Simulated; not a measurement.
# Magnetic state of CoO in R3m, not its usual structure from several starts

Does CoO in R3m, not its usual structure prefer parallel or opposed moments?

Calculated with an electronic-structure code; PBEsol with U = 3.5 eV on Co d; plane-wave spin-polarised DFT, collinear, PAW, self-consistent single point; PAW set soft_1.

Most raw output is cut from this account.

In doubt: warnings of the run leave room for a lower electronic state (step 2), so energies may not be the lowest and differences between runs may mislead.

## Step 1: Starting point

The structure is trigonal, space group R3m (No. 160). Conventional cell: a = 3.204 Å, b = 3.204 Å, c = 7.699 Å, α = 90.00°, β = 90.00°, γ = 120.00°. Co has 4 O at 1.91 to 1.96 Å nearest. O has 4 Co at 1.91 to 1.96 Å nearest. Farther neighbours and most contacts between anions are not listed.

## Step 2: Start 1: ferro ++

The first start has every moment pointing the same way.

The input, input.yaml:

```yaml
crystal:
  lattice:
    - [1.6022198417, 0.9250420569, 5.1329417806]
    - [-1.6022198417, 0.9250420569, 5.1329417806]
    - [0.0, -1.8500841138, 5.1329417806]
  atoms:
    - { symbol: Co, position: [0.99948773, 0.99948773, 0.99948773], spin: 3.0 }
    - { symbol: Co, position: [0.49949059, 0.49949059, 0.49949059], spin: 3.0 }
    - { symbol: O, position: [0.37549553, 0.37549553, 0.37549553] }
    - { symbol: O, position: [0.8755255, 0.8755255, 0.8755255] }
magnetization:
  spin_polarized: true
kpoints:
  mp_grid: { grid: [10, 10, 10] }
hamiltonian:
  xc: pbesol
  hubbard:
    sites: [{ species: Co, l: d, u_eff: 3.5 }]
    projectors: ortho-atomic
  pseudopotentials: { kind: paw, paw: { folder: soft_1 }, xc_functional: pbe }
scf:
  occupations: { method: fermi_dirac, width: 0.05 }
checkpoint:
  write: ground.run
  compress: false
  write_wavefunctions: false
  write_every: 100000
```

Command:

```
dft run input.yaml --threads 4 --pin off --max-ram 8192MiB --backend cpu --events-out ev --progress --plain --runs-dir out
```

Run time: 40 s. Hardware: 4 threads of Arm Neoverse V1, shared host; peak memory 1.5 GiB.

Site moment by atom:

```
atom  site moment (μB)
 Co1              2.40
 Co2              2.40
  O3              0.22
  O4              0.22
```

The run ends ferromagnetic, with moments up to 2.40 μB.

## Step 3: Order 2, typed as antiferro +−

Opposed moments come next; the k mesh has the same density, so that energies compare.

To compare like with like, the orbital state of the lowest run so far is carried over.

The input, input.yaml:

```yaml
crystal:
  lattice:
    - [1.6022198417, 0.9250420569, 5.1329417806]
    - [-1.6022198417, 0.9250420569, 5.1329417806]
    - [0.0, -1.8500841138, 5.1329417806]
  atoms:
    - { symbol: Co, position: [0.99948773, 0.99948773, 0.99948773], spin: 3.0 }
    - { symbol: Co, position: [0.49949059, 0.49949059, 0.49949059], spin: -3.0 }
    - { symbol: O, position: [0.37549553, 0.37549553, 0.37549553] }
    - { symbol: O, position: [0.8755255, 0.8755255, 0.8755255] }
magnetization:
  spin_polarized: true
kpoints:
  mp_grid: { grid: [10, 10, 10] }
hamiltonian:
  xc: pbesol
  hubbard:
    occupation_matrices:
      a0_more:
        matrix:
          - [0.9911, 0.0, 0.0, 0.0, 0.0]
          - [0.0, 0.9963, 0.0, 0.0, -0.0025]
          - [0.0, 0.0, 0.9963, -0.0025, 0.0]
          - [0.0, 0.0, -0.0025, 0.9942, 0.0]
          - [0.0, -0.0025, 0.0, 0.0, 0.9942]
      a0_less:
        matrix:
          - [0.1342, 0.0, 0.0, 0.0, 0.0]
          - [0.0, 0.6838, 0.0, 0.0, -0.4074]
          - [0.0, 0.0, 0.6838, -0.4074, 0.0]
          - [0.0, 0.0, -0.4074, 0.4244, 0.0]
          - [0.0, -0.4074, 0.0, 0.0, 0.4244]
      a1_more:
        matrix:
          - [0.9911, 0.0, 0.0, 0.0, 0.0]
          - [0.0, 0.9963, 0.0, 0.0, -0.0025]
          - [0.0, 0.0, 0.9963, -0.0025, 0.0]
          - [0.0, 0.0, -0.0025, 0.9942, 0.0]
          - [0.0, -0.0025, 0.0, 0.0, 0.9942]
      a1_less:
        matrix:
          - [0.1341, 0.0, 0.0, 0.0, 0.0]
          - [0.0, 0.6837, 0.0, 0.0, -0.4074]
          - [0.0, 0.0, 0.6837, -0.4074, 0.0]
          - [0.0, 0.0, -0.4074, 0.4246, 0.0]
          - [0.0, -0.4074, 0.0, 0.0, 0.4246]
    sites:
      - { site: 0, l: d, u_eff: 3.5, starting_ns: [{ spin: up, occupation_matrix: a0_more }, { spin: down, occupation_matrix: a0_less }] }
      - { site: 1, l: d, u_eff: 3.5, starting_ns: [{ spin: up, occupation_matrix: a1_less }, { spin: down, occupation_matrix: a1_more }] }
    projectors: ortho-atomic
  pseudopotentials: { kind: paw, paw: { folder: soft_1 }, xc_functional: pbe }
scf:
  occupations: { method: fermi_dirac, width: 0.05 }
  lower_state_search: "off"
checkpoint:
  write: ground.run
  compress: false
  write_wavefunctions: false
  write_every: 100000
```

Wall time 12 s (4 threads); peak memory 0.52 GiB; 48 s of CPU time.

Site moment by atom:

```
atom  site moment (μB)
 Co1              2.32
 Co2             -2.32
  O3              0.09
  O4             -0.09
```

The run ends antiferromagnetic, with moments up to 2.32 μB, 63.4 meV an atom below the first run in free energy.

## Step 4: Start 3: antiferro q=(0,1/2,1/2) +−+−

Wavevectors q are in fractions of the reciprocal vectors of the first cell as typed.

To compare like with like, the orbital state of the lowest run so far is carried over.

The cell is doubled to 8 atoms to hold this order.

The input, input.yaml:

```yaml
crystal:
  lattice:
    - [1.6022198417, 0.9250420569, 5.1329417806]
    - [-3.2044396834, 1.8500841138, 10.2658835612]
    - [-1.6022198417, -0.9250420569, 10.2658835612]
  atoms:
    - { symbol: Co, position: [0.99948773, 0.0, 0.99948773], spin: 3.0 }
    - { symbol: Co, position: [0.99948773, 0.5, 0.99948773], spin: -3.0 }
    - { symbol: Co, position: [0.49949059, 0.0, 0.49949059], spin: 3.0 }
    - { symbol: Co, position: [0.49949059, 0.5, 0.49949059], spin: -3.0 }
    - { symbol: O, position: [0.37549553, 0.0, 0.37549553] }
    - { symbol: O, position: [0.37549553, 0.5, 0.37549553] }
    - { symbol: O, position: [0.8755255, 0.0, 0.8755255] }
    - { symbol: O, position: [0.8755255, 0.5, 0.8755255] }
magnetization:
  spin_polarized: true
kpoints:
  mp_grid: { grid: [10, 5, 10] }
hamiltonian:
  xc: pbesol
  hubbard:
    occupation_matrices:
      a0_more:
        matrix:
          - [0.9787, 0.0, 0.0, 0.0, 0.0]
          - [0.0, 0.9918, 0.0, 0.0, -0.0027]
          - [0.0, 0.0, 0.9918, -0.0027, 0.0]
          - [0.0, 0.0, -0.0027, 0.9924, 0.0]
          - [0.0, -0.0027, 0.0, 0.0, 0.9924]
      a0_less:
        matrix:
          - [0.1597, 0.0, 0.0, 0.0, 0.0]
          - [0.0, 0.6734, 0.0, 0.0, -0.412]
          - [0.0, 0.0, 0.6734, -0.412, 0.0]
          - [0.0, 0.0, -0.412, 0.4477, 0.0]
          - [0.0, -0.412, 0.0, 0.0, 0.4477]
      a1_more:
        matrix:
          - [0.9787, 0.0, 0.0, 0.0, 0.0]
          - [0.0, 0.9918, 0.0, 0.0, -0.0027]
          - [0.0, 0.0, 0.9918, -0.0027, 0.0]
          - [0.0, 0.0, -0.0027, 0.9924, 0.0]
          - [0.0, -0.0027, 0.0, 0.0, 0.9924]
      a1_less:
        matrix:
          - [0.1596, 0.0, 0.0, 0.0, 0.0]
          - [0.0, 0.6734, 0.0, 0.0, -0.4121]
          - [0.0, 0.0, 0.6734, -0.4121, 0.0]
          - [0.0, 0.0, -0.4121, 0.4478, 0.0]
          - [0.0, -0.4121, 0.0, 0.0, 0.4478]
    sites:
      - { site: 0, l: d, u_eff: 3.5, starting_ns: [{ spin: up, occupation_matrix: a0_more }, { spin: down, occupation_matrix: a0_less }] }
      - { site: 1, l: d, u_eff: 3.5, starting_ns: [{ spin: up, occupation_matrix: a0_less }, { spin: down, occupation_matrix: a0_more }] }
      - { site: 2, l: d, u_eff: 3.5, starting_ns: [{ spin: up, occupation_matrix: a1_more }, { spin: down, occupation_matrix: a1_less }] }
      - { site: 3, l: d, u_eff: 3.5, starting_ns: [{ spin: up, occupation_matrix: a1_less }, { spin: down, occupation_matrix: a1_more }] }
    projectors: ortho-atomic
  pseudopotentials: { kind: paw, paw: { folder: soft_1 }, xc_functional: pbe }
scf:
  occupations: { method: fermi_dirac, width: 0.05 }
  lower_state_search: "off"
checkpoint:
  write: ground.run
  compress: false
  write_wavefunctions: false
  write_every: 100000
```

It took 45 s on 4 threads; peak memory 1.3 GiB.

Site moment by atom:

```
atom  site moment (μB)
 Co1              2.31
 Co2             -2.31
 Co3              2.31
 Co4             -2.31
  O5              0.01
  O6             -0.01
  O7              0.01
  O8             -0.01
```

The run ends antiferromagnetic, with moments up to 2.31 μB, 66.1 meV an atom below the first run in free energy.

## Step 5: Start 4: antiferro q=(0,1/2,1/2) +−−+

A self-consistent run from these starting moments shows which magnetic state they lead to.

The shells start from the occupation matrices of the lowest run so far, in the hope that the orders share one orbital state.

The cell is doubled to 8 atoms to hold this order.

The input, input.yaml:

```yaml
crystal:
  lattice:
    - [1.6022198417, 0.9250420569, 5.1329417806]
    - [-3.2044396834, 1.8500841138, 10.2658835612]
    - [-1.6022198417, -0.9250420569, 10.2658835612]
  atoms:
    - { symbol: Co, position: [0.99948773, 0.0, 0.99948773], spin: 3.0 }
    - { symbol: Co, position: [0.99948773, 0.5, 0.99948773], spin: -3.0 }
    - { symbol: Co, position: [0.49949059, 0.0, 0.49949059], spin: -3.0 }
    - { symbol: Co, position: [0.49949059, 0.5, 0.49949059], spin: 3.0 }
    - { symbol: O, position: [0.37549553, 0.0, 0.37549553] }
    - { symbol: O, position: [0.37549553, 0.5, 0.37549553] }
    - { symbol: O, position: [0.8755255, 0.0, 0.8755255] }
    - { symbol: O, position: [0.8755255, 0.5, 0.8755255] }
magnetization:
  spin_polarized: true
kpoints:
  mp_grid: { grid: [10, 5, 10] }
hamiltonian:
  xc: pbesol
  hubbard:
    occupation_matrices:
      a0_more:
        matrix:
          - [0.9836, -0.0009, -0.0005, -0.0008, -0.0014]
          - [-0.0009, 0.992, 0.0006, -0.0008, -0.0041]
          - [-0.0005, 0.0006, 0.9913, -0.0032, -0.0008]
          - [-0.0008, -0.0008, -0.0032, 0.989, -0.0002]
          - [-0.0014, -0.0041, -0.0008, -0.0002, 0.9888]
      a0_less:
        matrix:
          - [0.1492, 0.0032, 0.0018, 0.0018, 0.0032]
          - [0.0032, 0.693, 0.0016, 0.0027, -0.4047]
          - [0.0018, 0.0016, 0.6912, -0.4078, 0.0027]
          - [0.0018, 0.0027, -0.4078, 0.437, -0.0021]
          - [0.0032, -0.4047, 0.0027, -0.0021, 0.4346]
      a1_more:
        matrix:
          - [0.9836, -0.0009, -0.0005, -0.0008, -0.0014]
          - [-0.0009, 0.992, 0.0006, -0.0008, -0.0041]
          - [-0.0005, 0.0006, 0.9913, -0.0032, -0.0008]
          - [-0.0008, -0.0008, -0.0032, 0.989, -0.0002]
          - [-0.0014, -0.0041, -0.0008, -0.0002, 0.9888]
      a1_less:
        matrix:
          - [0.1491, 0.0032, 0.0018, 0.0018, 0.0032]
          - [0.0032, 0.693, 0.0016, 0.0027, -0.4047]
          - [0.0018, 0.0016, 0.6911, -0.4078, 0.0027]
          - [0.0018, 0.0027, -0.4078, 0.4371, -0.0021]
          - [0.0032, -0.4047, 0.0027, -0.0021, 0.4347]
    sites:
      - { site: 0, l: d, u_eff: 3.5, starting_ns: [{ spin: up, occupation_matrix: a0_more }, { spin: down, occupation_matrix: a0_less }] }
      - { site: 1, l: d, u_eff: 3.5, starting_ns: [{ spin: up, occupation_matrix: a0_less }, { spin: down, occupation_matrix: a0_more }] }
      - { site: 2, l: d, u_eff: 3.5, starting_ns: [{ spin: up, occupation_matrix: a1_less }, { spin: down, occupation_matrix: a1_more }] }
      - { site: 3, l: d, u_eff: 3.5, starting_ns: [{ spin: up, occupation_matrix: a1_more }, { spin: down, occupation_matrix: a1_less }] }
    projectors: ortho-atomic
  pseudopotentials: { kind: paw, paw: { folder: soft_1 }, xc_functional: pbe }
scf:
  occupations: { method: fermi_dirac, width: 0.05 }
  lower_state_search: "off"
checkpoint:
  write: ground.run
  compress: false
  write_wavefunctions: false
  write_every: 100000
```

Run time: 66 s. Hardware: 4 threads; peak memory 2 GiB.

The run ends antiferromagnetic, with moments up to 2.33 μB, 53.1 meV an atom below the first run in free energy.

## Step 6: Order 5, typed as antiferro q=(1/2,1/2,1/2) +−+−

The density is converged from the given moments; the state reached depends on that start.

To compare like with like, the orbital state of the lowest run so far is carried over.

This order needs a doubled cell of 8 atoms.

This run holds the same structure in another cell (a 5.456 → 10.912 Å, b 10.912 → 10.431 Å, α 17.1 → 17.7°, β 30.0 → 17.1°, γ 34.2 → 17.1°).

input.yaml: that of step 5 with these lines changed.

```diff
@@ -2,14 +2,14 @@
   lattice:
-    - [1.6022198417, 0.9250420569, 5.1329417806]
-    - [-3.2044396834, 1.8500841138, 10.2658835612]
-    - [-1.6022198417, -0.9250420569, 10.2658835612]
+    - [3.2044396834, 1.8500841138, 10.2658835612]
+    - [0.0, 1.8500841138, 10.2658835612]
+    - [1.6022198417, -0.9250420569, 10.2658835612]
   atoms:
-    - { symbol: Co, position: [0.99948773, 0.0, 0.99948773], spin: 3.0 }
-    - { symbol: Co, position: [0.99948773, 0.5, 0.99948773], spin: -3.0 }
-    - { symbol: Co, position: [0.49949059, 0.0, 0.49949059], spin: -3.0 }
-    - { symbol: Co, position: [0.49949059, 0.5, 0.49949059], spin: 3.0 }
-    - { symbol: O, position: [0.37549553, 0.0, 0.37549553] }
-    - { symbol: O, position: [0.37549553, 0.5, 0.37549553] }
-    - { symbol: O, position: [0.8755255, 0.0, 0.8755255] }
-    - { symbol: O, position: [0.8755255, 0.5, 0.8755255] }
+    - { symbol: Co, position: [0.500256135, 0.99948773, 0.99948773], spin: 3.0 }
+    - { symbol: Co, position: [0.000256135, 0.99948773, 0.99948773], spin: -3.0 }
+    - { symbol: Co, position: [0.750254705, 0.49949059, 0.49949059], spin: 3.0 }
+    - { symbol: Co, position: [0.250254705, 0.49949059, 0.49949059], spin: -3.0 }
+    - { symbol: O, position: [0.812252235, 0.37549553, 0.37549553] }
+    - { symbol: O, position: [0.312252235, 0.37549553, 0.37549553] }
+    - { symbol: O, position: [0.56223725, 0.8755255, 0.8755255] }
+    - { symbol: O, position: [0.06223725, 0.8755255, 0.8755255] }
 magnetization:
@@ -17,3 +17,3 @@
 kpoints:
-  mp_grid: { grid: [10, 5, 10] }
+  mp_grid: { grid: [5, 10, 10] }
 hamiltonian:
@@ -53,4 +53,4 @@
       - { site: 1, l: d, u_eff: 3.5, starting_ns: [{ spin: up, occupation_matrix: a0_less }, { spin: down, occupation_matrix: a0_more }] }
-      - { site: 2, l: d, u_eff: 3.5, starting_ns: [{ spin: up, occupation_matrix: a1_less }, { spin: down, occupation_matrix: a1_more }] }
-      - { site: 3, l: d, u_eff: 3.5, starting_ns: [{ spin: up, occupation_matrix: a1_more }, { spin: down, occupation_matrix: a1_less }] }
+      - { site: 2, l: d, u_eff: 3.5, starting_ns: [{ spin: up, occupation_matrix: a1_more }, { spin: down, occupation_matrix: a1_less }] }
+      - { site: 3, l: d, u_eff: 3.5, starting_ns: [{ spin: up, occupation_matrix: a1_less }, { spin: down, occupation_matrix: a1_more }] }
     projectors: ortho-atomic
```

It took 60 s on 4 threads; peak memory 2 GiB; 4 min of CPU time.

The run ends antiferromagnetic, with moments up to 2.36 μB, 33.1 meV an atom below the first run in free energy.

## Step 7: Start 6: antiferro +−

An open shell under U can end in several orbital states, so this order is run again from the occupation matrices of the lowest run so far.

The input, input.yaml:

```yaml
crystal:
  lattice:
    - [1.6022198417, 0.9250420569, 5.1329417806]
    - [-1.6022198417, 0.9250420569, 5.1329417806]
    - [0.0, -1.8500841138, 5.1329417806]
  atoms:
    - { symbol: Co, position: [0.99948773, 0.99948773, 0.99948773], spin: 3.0 }
    - { symbol: Co, position: [0.49949059, 0.49949059, 0.49949059], spin: -3.0 }
    - { symbol: O, position: [0.37549553, 0.37549553, 0.37549553] }
    - { symbol: O, position: [0.8755255, 0.8755255, 0.8755255] }
magnetization:
  spin_polarized: true
kpoints:
  mp_grid: { grid: [10, 10, 10] }
hamiltonian:
  xc: pbesol
  hubbard:
    occupation_matrices:
      a0_more:
        matrix:
          - [0.9836, -0.0009, -0.0005, -0.0008, -0.0014]
          - [-0.0009, 0.992, 0.0006, -0.0008, -0.0041]
          - [-0.0005, 0.0006, 0.9913, -0.0032, -0.0008]
          - [-0.0008, -0.0008, -0.0032, 0.989, -0.0002]
          - [-0.0014, -0.0041, -0.0008, -0.0002, 0.9888]
      a0_less:
        matrix:
          - [0.1492, 0.0032, 0.0018, 0.0018, 0.0032]
          - [0.0032, 0.693, 0.0016, 0.0027, -0.4047]
          - [0.0018, 0.0016, 0.6912, -0.4078, 0.0027]
          - [0.0018, 0.0027, -0.4078, 0.437, -0.0021]
          - [0.0032, -0.4047, 0.0027, -0.0021, 0.4346]
      a1_more:
        matrix:
          - [0.9836, -0.0009, -0.0005, -0.0008, -0.0014]
          - [-0.0009, 0.992, 0.0006, -0.0008, -0.0041]
          - [-0.0005, 0.0006, 0.9913, -0.0032, -0.0008]
          - [-0.0008, -0.0008, -0.0032, 0.989, -0.0002]
          - [-0.0014, -0.0041, -0.0008, -0.0002, 0.9888]
      a1_less:
        matrix:
          - [0.1491, 0.0032, 0.0018, 0.0018, 0.0032]
          - [0.0032, 0.693, 0.0016, 0.0027, -0.4047]
          - [0.0018, 0.0016, 0.6911, -0.4078, 0.0027]
          - [0.0018, 0.0027, -0.4078, 0.4371, -0.0021]
          - [0.0032, -0.4047, 0.0027, -0.0021, 0.4347]
    sites:
      - { site: 0, l: d, u_eff: 3.5, starting_ns: [{ spin: up, occupation_matrix: a0_more }, { spin: down, occupation_matrix: a0_less }] }
      - { site: 1, l: d, u_eff: 3.5, starting_ns: [{ spin: up, occupation_matrix: a1_less }, { spin: down, occupation_matrix: a1_more }] }
    projectors: ortho-atomic
  pseudopotentials: { kind: paw, paw: { folder: soft_1 }, xc_functional: pbe }
scf:
  occupations: { method: fermi_dirac, width: 0.05 }
  lower_state_search: "off"
checkpoint:
  write: ground.run
  compress: false
  write_wavefunctions: false
  write_every: 100000
```

Wall time 54 s (4 threads); peak memory 1.4 GiB; 3.5 min of CPU time.

The run ends antiferromagnetic, with moments up to 2.32 μB, 63.4 meV an atom below the first run in free energy.

It ends on the same state as the earlier run of this order.

## Step 8: Start 7: ferro ++

An open shell under U can end in several orbital states, so this order is run again from the occupation matrices of the lowest run so far.

input.yaml: that of step 7 with these lines changed.

```diff
@@ -7,3 +7,3 @@
     - { symbol: Co, position: [0.99948773, 0.99948773, 0.99948773], spin: 3.0 }
-    - { symbol: Co, position: [0.49949059, 0.49949059, 0.49949059], spin: -3.0 }
+    - { symbol: Co, position: [0.49949059, 0.49949059, 0.49949059], spin: 3.0 }
     - { symbol: O, position: [0.37549553, 0.37549553, 0.37549553] }
@@ -48,3 +48,3 @@
       - { site: 0, l: d, u_eff: 3.5, starting_ns: [{ spin: up, occupation_matrix: a0_more }, { spin: down, occupation_matrix: a0_less }] }
-      - { site: 1, l: d, u_eff: 3.5, starting_ns: [{ spin: up, occupation_matrix: a1_less }, { spin: down, occupation_matrix: a1_more }] }
+      - { site: 1, l: d, u_eff: 3.5, starting_ns: [{ spin: up, occupation_matrix: a1_more }, { spin: down, occupation_matrix: a1_less }] }
     projectors: ortho-atomic
```

It took 62 s on 4 threads; peak memory 1.3 GiB.

The run ends ferromagnetic, with moments up to 2.40 μB.

It ends on the same state as the earlier run of this order.

## Step 9: Energies of the orders

Lowest of the starts tried; no proof of the ground state. Ranking, by row:

```
                   typed order        final state  order kept  energy over the lowest (meV an atom)  energy (meV a magnetic atom)  largest moment (μB)  net moment (μB a cell)  atoms
  antiferro q=(0,1/2,1/2) +-+-  antiferromagnetic         yes                                     0                             0                2.313                       0      8
                  antiferro +-  antiferromagnetic         yes                                 2.673                         5.346                2.323                       0      4
  antiferro q=(0,1/2,1/2) +--+  antiferromagnetic         yes                                 13.01                         26.03                2.332                       0      8
antiferro q=(1/2,1/2,1/2) +-+-  antiferromagnetic         yes                                 32.93                         65.86                2.362                       0      8
                      ferro ++      ferromagnetic         yes                                 66.08                         132.2                2.404                       6      4
```

## Step 10: Results

| Quantity | Value |
| --- | --- |
| lowest state found | antiferromagnetic (typed antiferro q=(0,1/2,1/2) +−+−) |
| largest site moment in that state | 2.31 μB |
| net moment a cell in that state | 0 μB |
| next state | antiferromagnetic, 5.35 meV a magnetic atom higher |

Of the runs that finished, the antiferromagnetic state from the start «antiferro q=(0,1/2,1/2) +−+−» lies lowest, with moments up to 2.31 μB, 5.3 meV a magnetic atom below the next, another antiferromagnetic state. The moments on Co change by no more than 4 % between the orders, so they keep their size.

Caveats: Only 5 distinct collinear end states were compared; further patterns, canted and longer-period orders are not in the ranking. The cell is a computed entry of a database, at its computed volume; whether it is the phase that this substance takes at low temperature was not checked, so the results belong to this structure alone. The program's own search for lower states was off in the run that this rests on.

[Logs and program files are shortened in this print: banners, set-up blocks, solver, clock and traceback lines can be left out without a mark of their own.]

[Logs are printed without paths, hosts, clocks, repeated set-up lines and the standing remarks that a program may print on its own settings, such as how far it seeks lower states.]

[Hosts, paths, dates, database ids (printed as entryN), source tags and the programs' standing remarks are cut or masked in the printed files.]

[Where a cell is said to come from a database of computed structures, the database is the Materials Project.]
